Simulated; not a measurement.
# Charge state 0 of Cu_i (void) in SrO (Fm-3m), part 2 of 2

Wanted: the geometry of Cu_i (void) at charge 0 in SrO (Fm-3m), and the states that it brings. We take a cell of 54 host atoms with 1 Cu put in.

Plane-wave PAW DFT, r2SCAN; relaxation and single points of a defect supercell.

So far: The structure; Relaxation, r2SCAN.

## 3. Single point

Level of this step: plane-wave PAW DFT, r2SCAN; single point of a neutral defect supercell on the structure relaxed with r2SCAN; PAW set soft_1.

Defect states can disperse in a cell of this size, so the energy is taken again at a 2×2×2 shifted mesh, on the relaxed structure. This run also reports how far each state near the gap is spread, and the spin density at the nuclei.

The sampling is now a 2×2×2 shifted mesh.

The input, q0_M1.point/input.yaml:

```yaml
crystal:
  checkpoint: "../q0_M1.relax.run"
  host: checkpoint
basis:
  ecutwfc: 500
  xc_grid: 2
hamiltonian:
  xc: r2scan
  pseudopotentials: { kind: paw, paw: { folder: soft_1 } }
kpoints:
  mp_grid: { grid: [2, 2, 2], shift: [0.5, 0.5, 0.5] }
magnetization:
  spin_polarized: true
  initial_magnetization: 1
  spin_locking: { lock_magnetization: hard }
scf:
  occupations: { method: fermi_dirac, width: 0.01 }
  max_iter: 60
output:
  forces: true
  eigenvalues: true
  charged_corrections:
    epsilon: 3.86
    static_epsilon: 21.43
    defect_position: [0.25, 0.25, 0.916667]
  eigenstates: { localisation: true }
  populations: true
  efg: {}
  band_densities: [{ bands: [v1, v1] }, { bands: [c1, c1] }]
  write_density: true
  write_potential: true
  volumetric_format: npy
  elf: true
checkpoint:
  read: "../q0_M1.relax.run"
  write: "../q0_M1.point.run"
  compress: false
  write_wavefunctions: false
  write_every: 100000
```

The run is started by

```sh
$ dft run input.yaml --threads 4 --pin off --max-ram 15073MiB --backend cpu --events-out ev --progress --plain --runs-dir out
```

Numbers of over 12 decimals in the logs are rounded to 6 here.

Log:

```text
[...]
crystal.checkpoint: the structure is that of <dir>, a `relax` run, at its step 6: its result, under r2scan at a charge of 0 e; 55 atoms read, 0 with a starting moment; crystal.structure_sha256 for this input is
Sr: output.efg is read without spin–orbit coupling, which moves field gradients at and beside such atoms by some per cent and up to a factor of two; PAW files take it under magnetization.noncollinear and magnetization.spin_orbit
[...]
Crystal: 55 atoms, lattice volume = 927.516 Å³
Basis set: ecut = 500 eV, 23505 PW (Γ), exchange–correlation on 160×160×160 points (8 copies of the dense FFT grid, shifted against one another)
Bands: 281, of which v1, the nominal top of the filled ones, is band 226 counted from 1 (225 counted from 0)
Symmetry: 1 space group operations
[...]
k-points: 4 of 8 (time reversal used)
[...]
Stability of the state it starts from, as read at its close in the collinear treatment: not read, because the mixer in use, unlike msr1, does not test its closes by its own steps (another_mixer); its run was given moments
Starting moments: Σ|m| = 1 μB on 55 of 55 sites; this step starts from the density that it was given
[...]
SCF iter  10: F=-118056.355365 eV  HF=-118056.355365 eV  |F-HF|=2.90e-8  |Δ(HF+E_count)|=   1.38e-7  Δρ=1.62e-6 (↑1.62e-6 ↓1.55e-6)  dr2=6.19e-8  dr2_τ=3.69e-10  dr2_m=9.65e-11  M=1.000 μB ∫|m|=1.124 μB  ethr=2.22e-11  ⟨swp⟩=19.9  Hψ=20591  notcnv=0
SCF 1 converged in 10 iterations: F = -118056.355365 eV  dr2 = 6.19e-8
[...]
this state was not tested for a lower state beside it, because the mixer in use, unlike msr1, does not test its closes by its own steps (another_mixer; see scf.mixing.algorithm and scf.lower_state_search)
SCF converged after 10 iterations
Magnetization: 1.0000 μB (226.0000 up, 225.0000 down)
Absolute magnetization: 1.1238 μB (∫|ρ↑−ρ↓|, with the PAW one-centre terms)
[...]
Per-site moments (μB) at R_I (Å): [(0.00946197, 1.014713), (-0.00139214, 1.015688), (0.011006, 1.057606), [... 52 left out ...]
Free energy (F): -118056.355365 eV
[...]
Internal energy: -118056.355261 eV  (E = F + TS)
E sigma→0 (E₀):  -118056.355313 eV
Entropy (-TS):   -0.000104 eV (-0.002 meV/atom)
Fermi energy:    11.807352 (↑ 11.923889, ↓ 10.130796) eV
[...]
--- Forces (eV/Å), atoms counted from 1 ---
  atom   1  Sr     0.03438401     0.02962378    -0.04461614
  atom   2  O     -0.02290800    -0.02163062     0.05513682
  [... 2 atoms left out ...]
  atom   5  Sr     0.00768977     0.00937829     0.00909402
  [... 2 atoms left out ...]
  atom   8  O     -0.10504162     0.06787142     0.06766525
  [... 2 atoms left out ...]
  atom  11  Sr     0.03626678    -0.04343648     0.03521254
  [... 8 atoms left out ...]
  atom  20  O      0.07091514    -0.10893379     0.07041522
  [... 2 atoms left out ...]
  atom  23  Sr    -0.04854560     0.03641509     0.03756788
  [... 2 atoms left out ...]
  atom  26  O     -0.05309628    -0.05432746    -0.05584983
  [... 3 atoms left out ...]
  atom  30  O      0.07155773     0.06973008    -0.10988762
  [... 4 atoms left out ...]
  atom  35  Sr    -0.02681674     0.01941621     0.00301024
  [... 19 atoms left out ...]
  atom  55  Cu    -0.02150413    -0.01762808    -0.02082020
  max |Σ_I F_I| component: 4.47e-3 eV/Å
--- PAW observables at the nuclei: V_zz in 10²¹ V/m², potentials from the cell's mean, atoms counted from 1 ---
  atom   1  Sr V_zz =    +2.609984   η = 0.0426   by run symmetry: allowed
            electrostatic potential = -5511.583700 V   contact ρ = 414137.579859 e/Å³   contact ρ_s (e/Å³): all electrons +0.031276, valence +0.021586
  [... 6 lines on atoms farther from the defect left out ...]
  atom   5  Sr V_zz =    +2.777277   η = 0.0053   by run symmetry: allowed
[...]
atom   8  O  V_zz =    +4.107594   η = 0.0171   by run symmetry: allowed
[...]
atom  11  Sr V_zz =    +2.602490   η = 0.0365   by run symmetry: allowed
[...]
atom  20  O  V_zz =    +4.089133   η = 0.0180   by run symmetry: allowed
[...]
atom  23  Sr V_zz =    +2.575365   η = 0.0411   by run symmetry: allowed
[...]
atom  26  O  V_zz =    +3.993829   η = 0.0021   by run symmetry: allowed
[...]
atom  30  O  V_zz =    +4.084223   η = 0.0189   by run symmetry: allowed
[...]
atom  35  Sr V_zz =    +0.935248   η = 0.1601   by run symmetry: allowed
[...]
atom  55  Cu V_zz =    +0.298572   η = 0.5044   by run symmetry: allowed
[...]
--- Band table (eV; the first three rows and the last of 8) ---
[...]
[... further k-points left out ...]
--- Löwdin populations: 55 sites ---
  site symbol       q [e]    m [muB]
     0     Sr      8.3133     0.0016
     1      O      7.3770    -0.0022
  [... 2 atoms left out ...]
     4     Sr      8.3137     0.0019
  [... 2 atoms left out ...]
     7      O      7.3171     0.0028
  [... 2 atoms left out ...]
    10     Sr      8.3133     0.0016
  [... 8 atoms left out ...]
    19      O      7.3175     0.0027
  [... 2 atoms left out ...]
    22     Sr      8.3134     0.0016
  [... 2 atoms left out ...]
    25      O      7.3201     0.0026
  [... 3 atoms left out ...]
    29      O      7.3175     0.0027
  [... 4 atoms left out ...]
    34     Sr      8.3290     0.0015
  [... 19 atoms left out ...]
    54     Cu     18.4229     0.0426
  spilling = 0.019629 (of n_electrons = 451.000000)
--- Band densities, each state counted as filled ---
  window                                       electrons  max residual (eV)  cut levels
  bands: [v1, v1]                    1.000000 + 1.000000             4.7e-4           0
  bands: [c1, c1]                    1.000000 + 1.000000             4.4e-4           2
```

The job ended after 5.6 min (4 threads of Arm Neoverse V1, shared host; peak memory 6.8 GiB).

Under r2SCAN at a 2×2×2 shifted mesh the largest force component on this structure is 0.11 eV/Å, so it isn't at rest in these settings.

From eigenstates.tsv, first k-point; energies on the run's zero. The participation number counts the atoms that a state is spread over, of 55; bands count from 0.

```csv
spin,band,energy (eV),occupation,participation,largest share on,share
down,219,7.590,1.00,12.9,O6,0.16
down,220,8.137,1.00,2.3,Cu55,0.65
down,221,8.137,1.00,2.3,Cu55,0.65
down,222,8.488,1.00,2.4,Cu55,0.62
down,223,8.509,1.00,2.5,Cu55,0.61
down,224,8.511,1.00,2.5,Cu55,0.61
down,225,11.930,0.00,47.3,Cu55,0.05
down,226,12.028,0.00,48.6,Sr15,0.03
down,227,12.028,0.00,48.6,Sr39,0.03
down,228,12.378,0.00,47.4,Cu55,0.06
down,229,12.507,0.00,48.5,Sr7,0.03
up,220,8.126,1.00,2.3,Cu55,0.64
up,221,8.127,1.00,2.3,Cu55,0.64
up,222,8.472,1.00,2.4,Cu55,0.62
up,223,8.495,1.00,2.5,Cu55,0.61
up,224,8.497,1.00,2.5,Cu55,0.61
up,225,11.865,1.00,46.5,Cu55,0.06
up,226,11.989,0.00,48.5,Sr15,0.04
up,227,11.989,0.00,48.5,Sr39,0.03
up,228,12.319,0.00,47.2,Cu55,0.06
up,229,12.470,0.00,48.5,Sr7,0.03
up,230,12.470,0.00,48.5,Sr23,0.03
```

Löwdin populations of the atoms near the centre, and their excess over far atoms of the same element, which can also hold differences between inequivalent host sites (the log counts sites from 0):

```csv
atom,distance from the centre (Å),electrons,excess
Cu55,0.01,18.423,-
O26,2.15,7.320,-0.054
O20,2.15,7.317,-0.056
O30,2.15,7.318,-0.056
O8,2.15,7.317,-0.057
Sr23,2.51,8.313,-0.017
Sr1,2.51,8.313,-0.017
Sr11,2.51,8.313,-0.017
```

The atoms' spheres hold 0.25 of the 1 μB, none over 0.02 μB.

Isotropic hyperfine couplings from the contact spin densities (Fermi contact term with core polarisation, no dipolar part), the largest:

```csv
atom,isotope,distance from the centre (Å),contact spin density (e/Å³),A (MHz)
Cu55,63Cu,0.01,2.97,522.2
O8,17O,2.15,0.0685,-6.2
O20,17O,2.15,0.0683,-6.1
O30,17O,2.15,0.0682,-6.1
O26,17O,2.15,0.0550,-4.9
Sr25,87Sr,6.70,-0.0577,1.7
Sr51,87Sr,6.71,-0.0554,1.6
Sr3,87Sr,5.61,-0.0535,1.5
Sr41,87Sr,5.62,-0.0535,1.5
Sr17,87Sr,5.61,-0.0535,1.5
```

Spin density in the ac plane at fractional y = 0.250, through the centre, with atoms of Cu within 0.45 Å of it.

Values in units of 1e-3 e/Å³, 13 rows by 16 columns, each cell a mean:
```
 0.3  0.0  2.3 -0.2  0.0  1.5  0.2  0.4  1.2  1.8  1.5  0.4  0.6  1.8  1.9  1.1
 1.3  0.6  4.1  3.9 -0.3  4.5  3.4  0.5  1.5  1.9  2.4  2.3  0.8  2.3  2.2  1.7
 0.9  1.9  2.1  2.9  1.9  1.9  2.4  1.2  2.1  1.0  1.1  1.4  1.3  2.1  1.0  0.9
 0.2  0.3  1.7  0.8  0.1  0.1  0.1  0.3  1.5  0.5  0.2  0.1  0.3  1.6  0.7  0.2
 0.2  0.3  1.1  1.7  1.0  0.3  0.1  0.4  1.0  1.2  0.7  0.2  0.4  1.1  1.3  0.7
 1.0  0.4  1.4  2.2  1.9  1.3  0.7  0.8  1.2  1.4  1.5  1.0  0.4  1.2  1.4  1.3
 1.1  1.6  2.1  2.0  1.7  1.4  1.4  2.4  1.5  1.0  1.2  1.4  1.9  2.2  1.0  0.9
 0.2  0.2  1.8  1.3  0.3  0.3  0.1  0.9  1.2  0.2  0.3  0.2  0.5  1.8  0.5  0.2
 0.2  0.4  1.6  2.6  1.4  0.3  0.1  0.6  1.2  0.9  0.3  0.0  0.5  1.4  1.4  0.6
 0.7  0.4  1.2  2.0  1.9  1.2  0.3  0.5  1.1  1.3  1.0  0.4  0.3  1.1  1.5  1.2
 1.0  1.7  1.9  1.3  1.2  1.2  1.3  1.8  1.4  1.1  1.1  1.2  1.4  1.7  1.2  0.9
 0.2  0.2  2.0  1.0  0.2  0.3  0.5  2.2  1.4  0.3  0.4  0.4  0.9  2.1  0.6  0.2
 0.3  0.0  3.5  5.3  1.3  0.2  0.1  0.5  1.3  0.8  0.3  0.0  0.5  1.5  1.1  0.2
```
Columns run along a (10.9 Å), rows up along c (10.9 Å). Atoms in or near the plane, at fractional coordinates: Cu at (0.25, 0.92).

Valence density in the ac plane at fractional y = 0.250, through the centre, with atoms of Cu within 0.45 Å of it. It is the smooth field of the valence electrons, not physical close to the nuclei.

Ten steps, logarithmic in the rise over the least value, from '0' (0 e/Å³) to '9' (42 e/Å³), each cell a mean:
```
1111125651111100000001110000000
0000027995100000000000000000000
0000014896310000000000011100000
0011111243210111100000122210000
0012211011100122210000012321000
1111221001110012211111011221001
2111110001221000110112110111001
2210000000122100000012210000001
1110000000011100000001110000000
0000000000000000000000000000000
0011100000001110000000011100000
0012220000001222100000122210000
0012321000001233210000012321000
1101222101110122210011011221001
2210011001221001100112110111001
2210000001122100000012210000001
1110000000011100000001110000000
0011000000000000000000000000000
0011100000001110000000011100000
0012210000001222100000122210000
0011221000001233210000012321000
1100111001110122210011011221001
2210000001221001100112110111001
2221111111222100000012210000001
```
Columns run along a (10.9 Å), rows up along c (10.9 Å). Atoms in or near the plane, at fractional coordinates: Cu at (0.25, 0.92).

Electrostatic potential energy in the ac plane at fractional y = 0.250, through the centre, with atoms of Cu within 0.45 Å of it. With pseudopotentials it is smooth inside the atoms' cores, unlike the true potential.

Values in eV, 13 rows by 16 columns, each cell a mean:
```
 12  11   2 -21 -16   6  11  12  11  11  12  11  11  11  11  11
  7   4   5 -10 -20  -7   6   3   6  10  10   5  -2   3  10  10
  8  -4  -7   5   6   8   7  -4  -8   6  11   7 -10 -14   5  11
 10   8   1   5  11   9  11   7   1   6  11  10   8   2   6  11
 11  11  11  10  11  12  11  12  10  10  11  11  12  11  10  12
  8   4   6  10  11   9   5   5   9  11  10   7   4   8  11  11
  8  -6 -15   2  11  10   1 -16  -4   9  11   5 -12 -10   7  12
 11   7  -4   0  10  11   9  -1  -3   8  12  11   3  -5   4  11
 10  11  10   9  11  10  11  11   9  10  12  10  12   9   9  11
  8   6   8  10  11  11   9   9  11  11  11   9   9  10  11  10
  7  -4  -6   6  11   9   0 -10   2  10  11   4  -8  -3   8  11
 12   6  -1   4  11  12   6 -10  -7   8  12   9  -3 -11   4  12
  8  11   7   2  10   8  10   9   6   9  11   9  11   6   7  12
```
Columns run along a (10.9 Å; values clipped at the 3rd and 97th percentile), rows up along c (10.9 Å). Atoms in or near the plane, at fractional coordinates: Cu at (0.25, 0.92).

From the caveats of place-levels on the r2SCAN run of this state at a 2×2×2 shifted mesh, each cut to its opening words:

- charge 0 (1 μB): a band-filling correction moves a carrier to the host's band edge, which changes its energy by -0.067 eV
- charge 0 (1 μB): its alignment with the host at atomic sites is doubtful: the mean over the far sites moves by -0.0828 eV from their farther parts to their nearer, more than [...]
- charge 0 (1 μB): its displacements don't fall off away from the defect: farther atoms stand 0.023 Å off the host's places
- charge 0 (1 μB): its moments are held at its close (magnetization.spin_locking), by a field of 0.058 eV a Bohr magneton, and its energy and levels are of the state that this [...]
- charge 0 (1 μB): flagged: stability check not made

## 4. Outcome

| Item | Value |
| --- | --- |
| charge | 0 |
| total moment | 1.00 μB, locked in the input |
| energy gained in the first finished relaxation of this state as set up | 2.67 eV, from the start as set up |
| largest displacement from the places given at the start | 0.29 Å |
| neighbours of Cu55 | O 2.15, O 2.15, O 2.15, O 2.16, Sr 2.51, Sr 2.51, Sr 2.51, Sr 2.52 Å |
| states at the filling edge | highest filled above lowest empty |

In words: At charge 0 the cell relaxes by 2.67 eV from its start (a figure that depends in part on that start) in its first finished relaxation; after the last one (r2SCAN) atoms stand up to 0.29 Å from the places given at the start. place-levels (r2SCAN) holds charge 0 at 1 μB, and puts (+1/0) at 3.85 eV (with band filling) above the valence top, with a gap of 3.80 eV. The energy fell by 2.672 eV from the randomly displaced start; against the sites as typed, Sr5 ends farthest off, by 0.29 Å, once the mean shift is taken out. Under r2SCAN at a 2×2×2 shifted mesh, the highest filled level lies above the lowest empty one, over k-points or spin channels, under a smearing of 0.01 eV. Under r2SCAN at a 2×2×2 shifted mesh, the place-levels run that reads this state adds a band-filling term of -0.07 eV, which it does where it finds carriers beyond a band edge of the host. Under r2SCAN the spin or a carrier reads as spread out; as far as it is, those hyperfine couplings shrink as the cell grows and aren't those of a centre alone. Keep in mind: r2SCAN makes the gap too small and tends to spread out bound carriers; force components of up to 0.11 eV/Å remain in a run at the final settings.

[Logs are printed without paths, hosts, clocks, repeated set-up lines and the standing remarks that a program may print on its own settings, such as how far it seeks lower states.]

[Hosts, paths, dates, database ids (printed as entryN), source tags and the programs' standing remarks are cut or masked in the printed files.]

[A defect's name tells the site on which it was built; relaxed atoms can leave that site.]

[For some hosts the program warned that the k-mesh of the response run may be too coarse for force constants and the static dielectric constant; such warnings are not shown here.]
